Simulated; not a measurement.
## One crystal, many levels of theory: HfS2 (layers cut from the bulk crystal)

Aim: the gap of HfS2 (layers cut from the bulk crystal) at several levels of theory on one structure, with the time that each takes.

Method: density functionals, hybrids and G0W0, plane waves, PAW.

This is a report of a sequence of runs, with most program output left out.

## 1. The structure

The cell holds 3 atoms: 2 S and 1 Hf. Cell: a = 3.623 Å, b = 3.623 Å, c = 29.000 Å, α = 90.0°, β = 90.0°, γ = 120.0°. It derives from HfS2. Vacuum lies along c.

The structure was relaxed with PBE-D3(BJ). At the settings of the band run the largest force is still 0.07 eV/Å. The runs that relaxed it are not among those shown. Spin-orbit coupling is left out unless a step names it. The Coulomb interaction is cut off across the vacuum.

The logs state that the PAW files were generated under PBE.

## 2. PBE on the 6×6×1 mesh

Levels along a band path and on the mesh show where this functional puts the band edges.

This step: DFT, PBE, plane waves, PAW; PAW set soft_1.

Input file input.yaml:

```yaml
crystal:
  lattice:
    - [3.6230536076, 0.0, 0.0]
    - [-1.8115268038, 3.1376564635, 0.0]
    - [0.0, 0.0, 29.0]
  atoms:
    - { symbol: S, position: [0.3333333333, 0.6666666667, 0.4498966028] }
    - { symbol: Hf, position: [0.0, 0.0, 0.5] }
    - { symbol: S, position: [0.6666666667, 0.3333333333, 0.5501033972] }
  periodic: [true, true, false]
kpoints:
  mp_grid: { grid: [6, 6, 1] }
  band_path:
    path:
      - [0, 0, 0]
      - [0.5, 0, 0]
      - [0.3333333333333, 0.3333333333333, 0]
      - [0, 0, 0]
    npoints: 10
hamiltonian:
  xc: pbe
  pseudopotentials: { kind: paw, paw: { folder: soft_1 } }
scf:
  occupations: { method: fermi_dirac, width: 0.02 }
  n_extra_bands: 5
output:
  eigenvalues: true
  forces: true
  stress: true
  write_density: true
  write_potential: true
  elf: true
  volumetric_format: npy
```

Run with:

```sh
dft run input.yaml --threads 4 --pin off --max-ram 17510MiB --backend cpu --events-out ev --progress --plain --runs-dir out
```

Wall time 2.6 s (4 threads of Arm Neoverse V2, shared host); peak memory 0.58 GiB.

This step gave:

| Property | Result |
| --- | --- |
| filled bands | 19 |
| gap | 1.221 eV |
| valence top at | Γ |
| conduction bottom at | M |
| least direct gap | 2.051 eV |
| cell height | 29.00 Å |
| thickness between outer atoms | 2.906 Å |
| ionisation potential (top face) | 6.343 eV |
| electron affinity (top face) | 5.122 eV |

Over mesh and path the gap is 1.221 eV, from k = Γ to k = (0.500, 0.000, 0.000). The least direct gap found is 2.051 eV, at k = Γ. The program's warnings for this run: xc potential rough in thin density.

## 3. PBE+SOC on the 6×6×1 mesh

This run has two-component orbitals with spin-orbit coupling.

This step: DFT, PBE with spin-orbit coupling, plane waves, PAW; PAW set soft_1.

input.yaml, the sections that differ from step 2:

```yaml
kpoints:
  mp_grid: { grid: [6, 6, 1] }
  band_path:
    path: [[0.0, 0.0, 0.0], [0.5, 0.0, 0.0], [0.3333333333, 0.3333333333, 0.0]]
    npoints: 1
hamiltonian:
  xc: pbe
  pseudopotentials: { kind: paw_fr, paw: { folder: soft_1 } }
scf:
  occupations: { method: fermi_dirac, width: 0.02 }
  n_extra_bands: 10
magnetization:
  noncollinear: true
  spin_orbit: true
# crystal, output: as in step 2
```

Elapsed: 10 s, on 4 threads; peak memory 1.3 GiB.

This step gave:

```yaml
gap: 1.159 eV
valence_top_at: Γ
conduction_bottom_at: M
least_direct_gap: 1.961 eV
cell_height: 29.00 Å
thickness_between_outer_atoms: 2.906 Å
ionisation_potential_top_face: 6.275 eV
electron_affinity_top_face: 5.116 eV
```

Over mesh and listed points the gap is 1.159 eV, from k = Γ to k = (0.500, 0.000, 0.000). The least direct gap found is 1.961 eV, at k = Γ. PBE+SOC against PBE: 1.159 − 1.221 = −0.062 eV, with the same mesh, set of files (read in its fully relativistic form for the spin-orbit run) and cutoff, and both edges at the same k points. The spin-orbit run sees mesh and listed points alone, so its gap is an upper bound: the coupling can move an edge off these points, and the change over the zone, its sign included where it is small, is not known.

## 4. HSE06 on the 6×6×1 mesh

HSE06 mixes in a quarter of exact exchange at short range.

This step: DFT, HSE06, plane waves, PAW; PAW set soft_1.

input.yaml, the sections that differ from step 3:

```yaml
hamiltonian:
  xc: hse06
  pseudopotentials: { kind: paw, paw: { folder: soft_1 } }
scf:
  occupations: { method: fixed }
  n_extra_bands: 5
output:
  eigenvalues: true
# crystal, kpoints: as in step 3
# magnetization: removed
```

The job ended after 39 s (4 threads; peak memory 4.1 GiB).

Numbers from this step:

```yaml
gap: 2.060 eV
valence_top_at: Γ
conduction_bottom_at: M
least_direct_gap: 3.014 eV
ionisation_potential_top_face: 6.994 eV
electron_affinity_top_face: 4.934 eV
exact_exchange_fraction: 0.25
```

Over mesh and listed points the gap is 2.060 eV, from k = Γ to k = (0.500, 0.000, 0.000). The least direct gap found is 3.014 eV, at k = Γ. HSE06 against PBE: 2.060 − 1.221 = +0.839 eV, with the same mesh, files and cutoff, and both edges at the same k points.

## 5. G0W0@PBE, 6×6×1 mesh, 264 empty bands, screening to 50 eV, PAW set soft_1 files

G0W0 replaces the xc potential by a self-energy built once from the orbitals of the start. Levels are corrected in the window of bands that the input names, at points of the mesh.

This step: G0W0 on PBE, plane waves, PAW; PAW set soft_1.

input.yaml, as its differences from that of step 4:

```diff
@@ -12,7 +12,4 @@
   mp_grid: { grid: [6, 6, 1] }
-  band_path:
-    path: [[0.0, 0.0, 0.0], [0.5, 0.0, 0.0], [0.3333333333, 0.3333333333, 0.0]]
-    npoints: 1
 hamiltonian:
-  xc: hse06
+  xc: pbe
   pseudopotentials: { kind: paw, paw: { folder: soft_1 } }
@@ -20,4 +17,8 @@
   occupations: { method: fixed }
-  n_extra_bands: 5
-output:
-  eigenvalues: true
+  convergence: { dr2_threshold: 1.0e-10 }
+gw:
+  n_empty_bands: 264
+  ecut_chi: 50.0
+  qp_bands: [v2, c2]
+  qp_kpoints: band_edges
+  screening: { model: contour_deformation }
```

Elapsed: 48 s, on 4 threads; peak memory 1.6 GiB; 3.1 min of CPU time.

Numbers from this step:

| Item | Value |
| --- | --- |
| bands summed | 283 |
| plane waves in the screening matrix | 249 |
| G0W0 gap over the corrected points | 2.331 eV |
| k of the valence top | 0, 0, 0 |
| k of the conduction bottom | 0, -0.5, 0 |
| starting gap on the mesh | 1.221 eV |
| Z at the valence top | 0.7332 |
| Z at the conduction bottom | 0.7415 |
| least direct G0W0 gap over the corrected points | 3.284 eV |

Over all 7 irreducible mesh points the G0W0 gap is 2.331 eV, from k = Γ to k = (0.000, -0.500, 0.000). The PBE gap of this run on the mesh is 1.221 eV. The two states that bound the G0W0 gap lie that far apart at the start, so the correction of the gap is 2.331 − 1.221 = +1.110 eV.

## 6. Gap and time by level

Each gap is the least one over the points named; times are wall times on shared hosts, not benchmarks. A G0W0 time includes the run's own self-consistent start. Runs with listed points see these and the mesh alone, so an edge that moves elsewhere is missed. Rows marked * are further runs, not shown as steps, whose inputs differ from the G0W0 step on the same start in the columns given; solver thresholds can differ too. Symmetry makes (0.500, 0.000, 0.000) and (0.000, -0.500, 0.000) one point.

| level | mesh | files, cutoff | bands summed, screening | points | gap (eV) | valence top | conduction bottom | least direct gap (eV) | time |
| --- | --- | --- | --- | --- | --- | --- | --- | --- | --- |
| PBE | 6×6×1 | soft_1 PAW, 420 eV | - | mesh and path | 1.221 | Γ | (0.500, 0.000, 0.000) | 2.051 | 2.6 s |
| PBE+SOC | 6×6×1 | soft_1 PAW, 420 eV | - | mesh and listed points | 1.159 | Γ | (0.500, 0.000, 0.000) | 1.961 | 10 s |
| HSE06 | 6×6×1 | soft_1 PAW, 420 eV | - | mesh and listed points | 2.060 | Γ | (0.500, 0.000, 0.000) | 3.014 | 39 s |
| G0W0@PBE* | 6×6×1 | soft_1 PAW, 420 eV | 129, 28 eV | all 7 irreducible mesh points | 2.319 | Γ | (0.000, -0.500, 0.000) | 3.303 | 17 s |
| G0W0@PBE | 6×6×1 | soft_1 PAW, 420 eV | 283, 50 eV | all 7 irreducible mesh points | 2.331 | Γ | (0.000, -0.500, 0.000) | 3.284 | 48 s |

## 7. What came out

```
PBE, over mesh and path                                         : 1.221 eV
PBE+SOC, over mesh and listed points                            : 1.159 eV
HSE06, over mesh and listed points                              : 2.060 eV
G0W0@PBE (283 bands, 6×6×1), over all 7 irreducible mesh points : 2.331 eV
known limits                                                    : finite bands, screening cutoff and k mesh; no spin-orbit coupling in G0W0; screening cutoff under 40 eV in some runs
```

**Reading.** The rows run from 1.159 eV (PBE+SOC) to 2.331 eV (G0W0@PBE (283 bands, 6×6×1)). They differ in bands and screening cutoff of G0W0 and the points over which the gap was sought as well as in level, so only pairs that share these are like for like. PBE+SOC against PBE: 1.159 − 1.221 = −0.062 eV, with the same mesh, set of files (read in its fully relativistic form for the spin-orbit run) and cutoff, and both edges at the same k points. The spin-orbit run sees mesh and listed points alone, so its gap is an upper bound: the coupling can move an edge off these points, and the change over the zone, its sign included where it is small, is not known. HSE06 against PBE: 2.060 − 1.221 = +0.839 eV, with the same mesh, files and cutoff, and both edges at the same k points. G0W0@PBE (283 bands, 6×6×1) moves the gap of its own start on the mesh by 2.331 − 1.221 = +1.110 eV, between the same two levels. Both edges that PBE shows over mesh and path lie at k points where levels were corrected. Levels at other points were not corrected, so a lower G0W0 gap elsewhere in the zone is not ruled out. What spin-orbit coupling does to the G0W0 levels was not computed, so no sum with the G0W0 gap is formed. For G0W0@PBE: from 129 bands and 28 eV to 283 bands and 50 eV the gap moves by 2.331 − 2.319 = +0.012 eV; bands and screening cutoff rise together, so their parts are not told apart. Two runs can't test a law of convergence, so the limit is not known. The G0W0 runs are scalar-relativistic. No pair of G0W0 runs that differ in the mesh alone is shown (6×6×1 is a supercell whose nearest images lie 22 Å apart), so the error from the mesh is not known here. G0W0 is shown with one set of atomic data (soft_1 PAW), so the error from the files is not known here. A screening cutoff under 40 eV is crude: G0W0@PBE with 129 bands at 28 eV.

[Paths, hosts, dates, memory and timing lines, banners, echoed tables and standing remarks are left out of the program output.]

[Logs are printed without paths, hosts, clocks, repeated set-up lines and the standing remarks that a program may print on its own settings, such as how far it seeks lower states.]

[Runs of the session that timed out or met a known fault of the program may be left out.]

[Cells called generated may have been cut or substituted from an entry of the Crystallography Open Database or the Materials Project.]

[Hosts, paths, dates, database ids (printed as entryN), source tags and the programs' standing remarks are cut or masked in the printed files.]
